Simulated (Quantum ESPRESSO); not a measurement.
# AlP under uniaxial strain along [110], part 2 of 3

How do the gap, the valleys and the masses of AlP change under stress along [110]? The cell was relaxed beforehand at this level; its volume lies 3.1 % over that of the starting entry.

Quantum ESPRESSO 7.5; DFT PBE, scalar-relativistic, plane waves, PseudoDojo norm-conserving pseudopotentials, table sr-pbe-0.4.1-standard.

So far, gap (eV): step 4 (band edges, strain +0 %) 1.63; step 6 (strain -0.005) 1.58; step 8 (strain 0.005) 1.60.

The database entry behind the starting cell differs from later determinations by our own check (0.1 to 0.3 % short, probably kX units), so it need not match the best structure at ambient conditions.

## 9. Cell, strain -1 %

The cell differs from the one that the last finished run ended in (c 3.913 → 3.855 Å, α 59.8 → 60.3°, β 59.8 → 60.3°; other edges change by under 0.2 %).

relax.in reads:

```
&control
   calculation = 'relax'
   prefix = 'x'
   outdir = './tmp'
   pseudo_dir = './pseudo'
   tprnfor = .true.
   tstress = .true.
   forc_conv_thr = 1.5d-04
   etot_conv_thr = 1.0d-06
   nstep = 40
/
&system
   ibrav = 0
   nat = 2
   ntyp = 2
   ecutwfc = 44.0
   occupations = 'smearing'
   smearing = 'gaussian'
   degauss = 0.001
/
&electrons
   conv_thr = 1.0d-10
   mixing_beta = 0.7
   electron_maxstep = 100
/
&ions
/
ATOMIC_SPECIES
 Al     26.9815  Al.upf
 P      30.9738  P.upf
CELL_PARAMETERS angstrom
    -0.014316779    2.740011310    2.765616320
     2.740011310   -0.014316779    2.765616320
     2.725694531    2.725694531    0.000000000
ATOMIC_POSITIONS crystal
 Al     0.000000000   0.000000000   0.000000000
 P      0.750000000   0.750000000   0.750000000
K_POINTS automatic
 8 8 8 0 0 0
```

On the command line:

```
OMP_NUM_THREADS=1 mpirun -n 4 pw.x -nk 4 -in relax.in > relax.out
```

What it wrote:

```text
[banner, memory and clock lines left out]
Program PWSCF v.7.5

     Message from routine setup:
     using ibrav=0 with symmetry is DISCOURAGED, use correct ibrav instead

     G-vector sticks info

     bravais-lattice index     =            0
     lattice parameter (alat)  =       7.3570  a.u.
     unit-cell volume          =     280.2279 (a.u.)^3
     number of atoms/cell      =            2
     number of atomic types    =            2
[...]
bfgs converged in   4 scf cycles and   3 bfgs steps
     (criteria: energy <  1.0E-06 Ry, force <  1.5E-04 Ry/Bohr)

     End of BFGS Geometry Optimization

     Final energy             =     -18.5774299716 Ry

     File ./tmp/x.bfgs deleted, as requested
Begin final coordinates

ATOMIC_POSITIONS (crystal)
Al               0.0007599402        0.0007599402       -0.0007599402
P                0.7492400598        0.7492400598        0.7507599402
End final coordinates

     XML data file, charge density, pseudopotentials, collected wavefunctions
[key lines of the parts left out:]
!    total energy              =     -18.57742997 Ry
the Fermi energy is     6.0164 ev
convergence has been achieved in   5 iterations
```

It took 9.8 s on 4 MPI ranks of Arm Neoverse V1, shared host; peak memory 0.21 GiB.

Hardly anything moved in the relaxation; the energy changed by under 0.2 meV an atom.

With a free strain of +0.04 % and +0.45 %, built into this cell, the stress on the free axes is gone.

## 10. Band edges, strain -1 %

bands.in reads:

```
&control
  verbosity = 'high'
   calculation = 'bands'
   prefix = 'x'
   outdir = './tmp'
   pseudo_dir = './pseudo'
/
&system
  nbnd = 12
   ibrav = 0
   nat = 2
   ntyp = 2
   ecutwfc = 44.0
   occupations = 'smearing'
   smearing = 'gaussian'
   degauss = 0.001
/
&electrons
  diago_full_acc = .true.
  diago_thr_init = 1.0d-9
   conv_thr = 1.0d-10
   mixing_beta = 0.7
   electron_maxstep = 100
/
ATOMIC_SPECIES
 Al     26.9815  Al.upf
 P      30.9738  P.upf
CELL_PARAMETERS angstrom
    -0.014316779    2.740011310    2.765616320
     2.740011310   -0.014316779    2.765616320
     2.725694531    2.725694531    0.000000000
ATOMIC_POSITIONS crystal
 Al     0.000759940   0.000759940  -0.000759940
 P      0.749240060   0.749240060   0.750759940
K_POINTS crystal
 159
   0.000000000  0.500000000  0.500000000 1
  -0.000091143  0.517443454  0.517352310 1
   0.017443454  0.499908857  0.517352310 1
   0.017606460  0.517606460  0.500000000 1
   0.012269936  0.512269936  0.524539873 1
  -0.012398833  0.512398833  0.500000000 1
   0.012385199  0.524784032  0.512269936 1
  -0.012514096  0.499884737  0.512269936 1
      [... 151 more points cut here ...]
```

On the command line:

```
OMP_NUM_THREADS=1 mpirun -n 4 pw.x -nk 4 -in bands.in > bands.out
```

What it wrote:

```text
[banner, memory and clock lines left out]
Program PWSCF v.7.5

     Atomic positions and unit cell read from directory:
     ./tmp/x.save/

     Message from routine setup:
     using ibrav=0 with symmetry is DISCOURAGED, use correct ibrav instead

     G-vector sticks info

     bravais-lattice index     =            0
     lattice parameter (alat)  =       7.3570  a.u.
     unit-cell volume          =     280.2279 (a.u.)^3
     number of atoms/cell      =            2
     number of atomic types    =            2
     number of electrons       =         8.00
[...]
16.6441  16.8362  16.9715  17.5015

          k = 0.7104 0.0285 0.0000 (  1364 PWs)   bands (ev):

    -4.2726  -0.3737   2.7424   2.7463   6.4633   7.3139  15.6127  15.6931
    16.4431  16.7269  17.0696  17.6325

          k = 0.7104 0.0037 0.0248 (  1368 PWs)   bands (ev):

    -4.2726  -0.3737   2.7429   2.7461   6.4631   7.3137  15.5394  15.7344
    16.4010  16.8319  17.0487  17.6437

     [... levels at further points cut ...]
          k = 0.0107-0.0107-0.0107 (  1389 PWs)   bands (ev):

    -6.5510   4.7859   4.8081   4.8963   7.9656   9.3059   9.3879   9.4355
    13.5348  13.7028  15.0103  16.8633

     XML data file, pseudopotentials, collected wavefunctions
```

Wall time 7.7 s (4 MPI ranks); peak memory 0.21 GiB.

Principal masses from central differences at 0.008 and 0.03 1/Å; none where several bands meet, where no mass tensor could be fitted or where the gap at the point is too small for a parabola; 0.04 and 0.08 1/Å away from Γ, extrapolated to zero step, since the plane-wave count jumps with k. Band extrema:

```csv
band,point,k1,k2,k3,valleys in the zone,degeneracy,E - E_VBM (eV),direct gap there (eV),m1 (m_e),m2 (m_e),m3 (m_e),DOS mass of one valley (m_e),conductivity mass (m_e),non-parabolicity (1/eV)
conduction,X,0,0.5,0.5,2,1,1.54,3.683,0.252,0.254,0.804,0.372,0.328,-
conduction,X,0.5,0.5,0,1,1,1.582,3.598,0.221,0.285,0.802,0.369,0.323,-
valence,Γ,0,0,0,1,1,0,3.047,0.147,0.573,6.71,0.827,0.346,-
```

The gap is 1.540 eV, -85 meV against the first member of the series.

## 11. Cell, strain +1 %

The cell differs from the one that the last finished run ended in (c 3.855 → 3.933 Å, α 60.3 → 59.7°, β 60.3 → 59.7°; other edges change by under 0.2 %).

Changes to relax.in since step 9:

```diff
@@ -31,5 +31,5 @@
 CELL_PARAMETERS angstrom
-    -0.014316779    2.740011310    2.765616320
-     2.740011310   -0.014316779    2.765616320
-     2.725694531    2.725694531    0.000000000
+     0.014076754    2.766682313    2.740223097
+     2.766682313    0.014076754    2.740223097
+     2.780759067    2.780759067    0.000000000
 ATOMIC_POSITIONS crystal
```

On the command line:

```
OMP_NUM_THREADS=1 mpirun -n 4 pw.x -nk 4 -in relax.in > relax.out
```

What it wrote:

```text
[banner, memory and clock lines left out]
Program PWSCF v.7.5

     Message from routine setup:
     using ibrav=0 with symmetry is DISCOURAGED, use correct ibrav instead

     G-vector sticks info

     bravais-lattice index     =            0
     lattice parameter (alat)  =       7.3587  a.u.
     unit-cell volume          =     283.0870 (a.u.)^3
     number of atoms/cell      =            2
     number of atomic types    =            2
[...]
bfgs converged in   4 scf cycles and   3 bfgs steps
     (criteria: energy <  1.0E-06 Ry, force <  1.5E-04 Ry/Bohr)

     End of BFGS Geometry Optimization

     Final energy             =     -18.5774348728 Ry

     File ./tmp/x.bfgs deleted, as requested
Begin final coordinates

ATOMIC_POSITIONS (crystal)
Al              -0.0007371389       -0.0007371389        0.0007371389
P                0.7507371389        0.7507371389        0.7492628611
End final coordinates

     XML data file, charge density, pseudopotentials, collected wavefunctions
[key lines of the parts left out:]
!    total energy              =     -18.57743487 Ry
the Fermi energy is     5.9111 ev
convergence has been achieved in   5 iterations
```

Elapsed: 9.5 s, on 4 MPI ranks; peak memory 0.21 GiB.

With a free strain of -0.02 % and -0.47 %, built into this cell, the stress on the free axes is gone.

## 12. Band edges, strain +1 %

bands.in reads:

```
&control
  verbosity = 'high'
   calculation = 'bands'
   prefix = 'x'
   outdir = './tmp'
   pseudo_dir = './pseudo'
/
&system
  nbnd = 12
   ibrav = 0
   nat = 2
   ntyp = 2
   ecutwfc = 44.0
   occupations = 'smearing'
   smearing = 'gaussian'
   degauss = 0.001
/
&electrons
  diago_full_acc = .true.
  diago_thr_init = 1.0d-9
   conv_thr = 1.0d-10
   mixing_beta = 0.7
   electron_maxstep = 100
/
ATOMIC_SPECIES
 Al     26.9815  Al.upf
 P      30.9738  P.upf
CELL_PARAMETERS angstrom
     0.014076754    2.766682313    2.740223097
     2.766682313    0.014076754    2.740223097
     2.780759067    2.780759067    0.000000000
ATOMIC_POSITIONS crystal
 Al    -0.000737139  -0.000737139   0.000737139
 P      0.750737139   0.750737139   0.749262861
K_POINTS crystal
 159
   0.000000000  0.500000000  0.500000000 1
   0.000089615  0.517613247  0.517702862 1
   0.017613247  0.500089615  0.517702862 1
   0.017444802  0.517444802  0.500000000 1
   0.012517814  0.512517814  0.525035628 1
  -0.012391078  0.512391078  0.500000000 1
   0.012398705  0.524789784  0.512517814 1
  -0.012271970  0.500119108  0.512517814 1
      [... 151 more points cut here ...]
```

On the command line:

```
OMP_NUM_THREADS=1 mpirun -n 4 pw.x -nk 4 -in bands.in > bands.out
```

What it wrote:

```text
[banner, memory and clock lines left out]
Program PWSCF v.7.5

     Atomic positions and unit cell read from directory:
     ./tmp/x.save/

     Message from routine setup:
     using ibrav=0 with symmetry is DISCOURAGED, use correct ibrav instead

     G-vector sticks info

     bravais-lattice index     =            0
     lattice parameter (alat)  =       7.3587  a.u.
     unit-cell volume          =     283.0870 (a.u.)^3
     number of atoms/cell      =            2
     number of atomic types    =            2
     number of electrons       =         8.00
[...]
16.3807  16.6704  16.8240  17.3958

          k = 0.7038 0.0212 0.0000 (  1386 PWs)   bands (ev):

    -4.3673  -0.4773   2.7110   2.7149   6.4197   7.2779  15.3551  15.5822
    16.1948  16.6865  16.8296  17.5343

          k = 0.7038-0.0036 0.0248 (  1384 PWs)   bands (ev):

    -4.3674  -0.4773   2.7115   2.7140   6.4199   7.2780  15.4402  15.5336
    16.2176  16.5603  16.8881  17.5227

     [... levels at further points cut ...]
          k = 0.0107-0.0107-0.0107 (  1401 PWs)   bands (ev):

    -6.5891   4.6892   4.7461   4.7704   7.7848   9.2105   9.2629   9.3285
    13.4286  13.5941  14.8465  16.7959

     XML data file, pseudopotentials, collected wavefunctions
```

The job ended after 9.5 s (4 MPI ranks; peak memory 0.21 GiB).

Principal masses from central differences at 0.008 and 0.03 1/Å; none where several bands meet, where no mass tensor could be fitted or where the gap at the point is too small for a parabola; 0.04 and 0.08 1/Å away from Γ, extrapolated to zero step, since the plane-wave count jumps with k; none for the valence maximum, since another band lies close below it and the curvature changes within a few kT or between the two step lengths. Band extrema:

```csv
band,point,k1,k2,k3,valleys in the zone,degeneracy,E - E_VBM (eV),direct gap there (eV),m1 (m_e),m2 (m_e),m3 (m_e),DOS mass of one valley (m_e),conductivity mass (m_e),non-parabolicity (1/eV)
conduction,X,0,0.5,0.5,2,1,1.622,3.67,0.25,0.252,0.812,0.371,0.326,-
conduction,X,0.5,0.5,0,1,1,1.567,3.622,0.226,0.295,0.814,0.379,0.332,-
valence,Γ,0,0,0,1,1,0,2.993,-,-,-,-,-,-
```

The gap is 1.567 eV, -58 meV against the first member of the series.

## 13. Cell, strain -1.5 %

The cell differs from the one that the last finished run ended in (c 3.933 → 3.835 Å, α 59.7 → 60.5°, β 59.7 → 60.5°).

Changes to relax.in since step 11:

```diff
@@ -31,5 +31,5 @@
 CELL_PARAMETERS angstrom
-     0.014076754    2.766682313    2.740223097
-     2.766682313    0.014076754    2.740223097
-     2.780759067    2.780759067    0.000000000
+    -0.021115132    2.733043529    2.772732352
+     2.733043529   -0.021115132    2.772732352
+     2.711928397    2.711928397    0.000000000
 ATOMIC_POSITIONS crystal
```

On the command line:

```
OMP_NUM_THREADS=1 mpirun -n 4 pw.x -nk 4 -in relax.in > relax.out
```

What it wrote:

```text
[banner, memory and clock lines left out]
Program PWSCF v.7.5

     Message from routine setup:
     using ibrav=0 with symmetry is DISCOURAGED, use correct ibrav instead

     G-vector sticks info

     bravais-lattice index     =            0
     lattice parameter (alat)  =       7.3573  a.u.
     unit-cell volume          =     279.5128 (a.u.)^3
     number of atoms/cell      =            2
     number of atomic types    =            2
[...]
bfgs converged in   5 scf cycles and   4 bfgs steps
     (criteria: energy <  1.0E-06 Ry, force <  1.5E-04 Ry/Bohr)

     End of BFGS Geometry Optimization

     Final energy             =     -18.5772759463 Ry

     File ./tmp/x.bfgs deleted, as requested
Begin final coordinates

ATOMIC_POSITIONS (crystal)
Al               0.0011233753        0.0011233753       -0.0011233753
P                0.7488766247        0.7488766247        0.7511233753
End final coordinates

     XML data file, charge density, pseudopotentials, collected wavefunctions
[key lines of the parts left out:]
!    total energy              =     -18.57727595 Ry
the Fermi energy is     6.0524 ev
convergence has been achieved in   1 iterations
```

The job ended after 11 s (4 MPI ranks; peak memory 0.21 GiB).

With a free strain of +0.03 % and +0.71 %, built into this cell, the stress on the free axes is gone.

## 14. Band edges, strain -1.5 %

bands.in reads:

```
&control
  verbosity = 'high'
   calculation = 'bands'
   prefix = 'x'
   outdir = './tmp'
   pseudo_dir = './pseudo'
/
&system
  nbnd = 12
   ibrav = 0
   nat = 2
   ntyp = 2
   ecutwfc = 44.0
   occupations = 'smearing'
   smearing = 'gaussian'
   degauss = 0.001
/
&electrons
  diago_full_acc = .true.
  diago_thr_init = 1.0d-9
   conv_thr = 1.0d-10
   mixing_beta = 0.7
   electron_maxstep = 100
/
ATOMIC_SPECIES
 Al     26.9815  Al.upf
 P      30.9738  P.upf
CELL_PARAMETERS angstrom
    -0.021115132    2.733043529    2.772732352
     2.733043529   -0.021115132    2.772732352
     2.711928397    2.711928397    0.000000000
ATOMIC_POSITIONS crystal
 Al     0.001123375   0.001123375  -0.001123375
 P      0.748876625   0.748876625   0.751123375
K_POINTS crystal
 159
   0.000000000  0.500000000  0.500000000 1
  -0.000134423  0.517399095  0.517264672 1
   0.017399095  0.499865577  0.517264672 1
   0.017651762  0.517651762  0.500000000 1
   0.012207967  0.512207967  0.524415934 1
  -0.012398070  0.512398070  0.500000000 1
   0.012386629  0.524784699  0.512207967 1
  -0.012576732  0.499821338  0.512207967 1
      [... 151 more points cut here ...]
```

On the command line:

```
OMP_NUM_THREADS=1 mpirun -n 4 pw.x -nk 4 -in bands.in > bands.out
```

What it wrote:

```text
[banner, memory and clock lines left out]
Program PWSCF v.7.5

     Atomic positions and unit cell read from directory:
     ./tmp/x.save/

     Message from routine setup:
     using ibrav=0 with symmetry is DISCOURAGED, use correct ibrav instead

     G-vector sticks info

     bravais-lattice index     =            0
     lattice parameter (alat)  =       7.3573  a.u.
     unit-cell volume          =     279.5128 (a.u.)^3
     number of atoms/cell      =            2
     number of atomic types    =            2
     number of electrons       =         8.00
[...]
16.7057  16.8485  17.0461  17.5295

          k = 0.7123 0.0303 0.0000 (  1365 PWs)   bands (ev):

    -4.2472  -0.3458   2.7499   2.7547   6.4740   7.3225  15.6067  15.7498
    16.5156  16.7523  17.1210  17.6542

          k = 0.7123 0.0055 0.0248 (  1364 PWs)   bands (ev):

    -4.2471  -0.3458   2.7509   2.7542   6.4736   7.3222  15.5264  15.7819
    16.4511  16.8981  17.1035  17.6715

     [... levels at further points cut ...]
          k = 0.0107-0.0107-0.0107 (  1387 PWs)   bands (ev):

    -6.5410   4.7954   4.8170   4.9518   8.0031   9.3016   9.4282   9.4938
    13.5147  13.7778  15.0529  16.8073

     XML data file, pseudopotentials, collected wavefunctions
```

The job ended after 7.6 s (4 MPI ranks; peak memory 0.21 GiB; 30 s of CPU time).

Principal masses from central differences at 0.008 and 0.03 1/Å; none where several bands meet, where no mass tensor could be fitted or where the gap at the point is too small for a parabola; 0.04 and 0.08 1/Å away from Γ, extrapolated to zero step, since the plane-wave count jumps with k. Band extrema:

```csv
band,point,k1,k2,k3,valleys in the zone,degeneracy,E - E_VBM (eV),direct gap there (eV),m1 (m_e),m2 (m_e),m3 (m_e),DOS mass of one valley (m_e),conductivity mass (m_e),non-parabolicity (1/eV)
conduction,X,0,0.5,0.5,2,1,1.496,3.685,0.252,0.255,0.802,0.372,0.328,-
conduction,X,0.5,0.5,0,1,1,1.557,3.554,0.209,0.302,0.799,0.369,0.321,-
valence,Γ,0,0,0,1,1,0,3.029,0.147,0.575,6.97,0.839,0.346,-
```

The gap is 1.496 eV, -129 meV against the first member of the series.

## 15. Cell, strain +1.5 %

The cell differs from the one that the last finished run ended in (c 3.835 → 3.952 Å, α 60.5 → 59.5°, β 60.5 → 59.5°; other edges change by under 0.2 %).

Changes to relax.in since step 13:

```diff
@@ -31,5 +31,5 @@
 CELL_PARAMETERS angstrom
-    -0.021115132    2.733043529    2.772732352
-     2.733043529   -0.021115132    2.772732352
-     2.711928397    2.711928397    0.000000000
+     0.021115132    2.773410069    2.733721246
+     2.773410069    0.021115132    2.733721246
+     2.794525201    2.794525201    0.000000000
 ATOMIC_POSITIONS crystal
```

On the command line:

```
OMP_NUM_THREADS=1 mpirun -n 4 pw.x -nk 4 -in relax.in > relax.out
```

What it wrote:

```text
[banner, memory and clock lines left out]
Program PWSCF v.7.5

     Message from routine setup:
     using ibrav=0 with symmetry is DISCOURAGED, use correct ibrav instead

     G-vector sticks info

     bravais-lattice index     =            0
     lattice parameter (alat)  =       7.3591  a.u.
     unit-cell volume          =     283.7813 (a.u.)^3
     number of atoms/cell      =            2
     number of atomic types    =            2
[...]
bfgs converged in   5 scf cycles and   4 bfgs steps
     (criteria: energy <  1.0E-06 Ry, force <  1.5E-04 Ry/Bohr)

     End of BFGS Geometry Optimization

     Final energy             =     -18.5772904881 Ry

     File ./tmp/x.bfgs deleted, as requested
Begin final coordinates

ATOMIC_POSITIONS (crystal)
Al              -0.0011018037       -0.0011018037        0.0011018037
P                0.7511018037        0.7511018037        0.7488981963
End final coordinates

     XML data file, charge density, pseudopotentials, collected wavefunctions
[key lines of the parts left out:]
!    total energy              =     -18.57729049 Ry
the Fermi energy is     5.8949 ev
convergence has been achieved in   1 iterations
```

The job ended after 11 s (4 MPI ranks; peak memory 0.21 GiB).

With a free strain of -0.03 % and -0.71 %, built into this cell, the stress on the free axes is gone.

(Continued in part 3 of 3.)

[Launcher and loader lines and one remark on files are left out of these logs.]

[Logs are printed without paths, hosts, clocks, repeated set-up lines and the standing remarks that a program may print on its own settings, such as how far it seeks lower states.]

[Hosts, paths, dates, database ids (printed as entryN), source tags and the programs' standing remarks are cut or masked in the printed files.]
